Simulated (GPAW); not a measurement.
An input for GPAW 26.7.0 (KF (Carobbiite)):

```python
import json
import numpy as np
from gpaw.mpi import world
from gpaw.response.g0w0 import G0W0

gw = G0W0('full.gpw',
    filename='gw',
    kpts=[0],
    bands=(6, 10),
    ecut=175,
    nbands=200,
    integrate_gamma='WS',
    ppa=True)
gw.calculate()
res = {mode: {k: v for k, v in r.items() if k != 'sigma_eskwn'}
       for mode, r in gw.all_results.items()}

if world.rank == 0:
    with open('result.json', 'w') as f:
        json.dump(res, f, default=lambda x: x.tolist())
```

```sh
mpirun -n 4 gpaw python run.py
```

The stored states that it reads are on a 6×6×6 mesh. It takes space group Fm-3m (No. 225, cubic). Conventional cell: a = 5.344 Å, b = 5.344 Å, c = 5.344 Å, α = 90.00°, β = 90.00°, γ = 90.00°. Nearest to K lie 6 F at 2.67 Å. Nearest to F lie 6 K at 2.67 Å. Farther neighbours and most contacts between anions are not listed.

Q: Estimate wall time and host memory on 4 MPI ranks of Intel Xeon Platinum 8488C (Sapphire Rapids), shared host.

It took 3 min; on shared hardware allow 90 s to 6 min. Peak host memory was 1.3 GiB.

The screening grows as filled bands × empty bands × pairs of k points, times the square of the screening basis for the matrix.

[Paths, hosts, dates, memory and timing lines, banners, echoed tables and standing remarks are left out of the program output.]

[Logs are printed without paths, hosts, clocks, repeated set-up lines and the standing remarks that a program may print on its own settings, such as how far it seeks lower states.]

[Runs of the session that timed out or met a known fault of the program may be left out.]

[Hosts, paths, dates, database ids (printed as entryN), source tags and the programs' standing remarks are cut or masked in the printed files.]
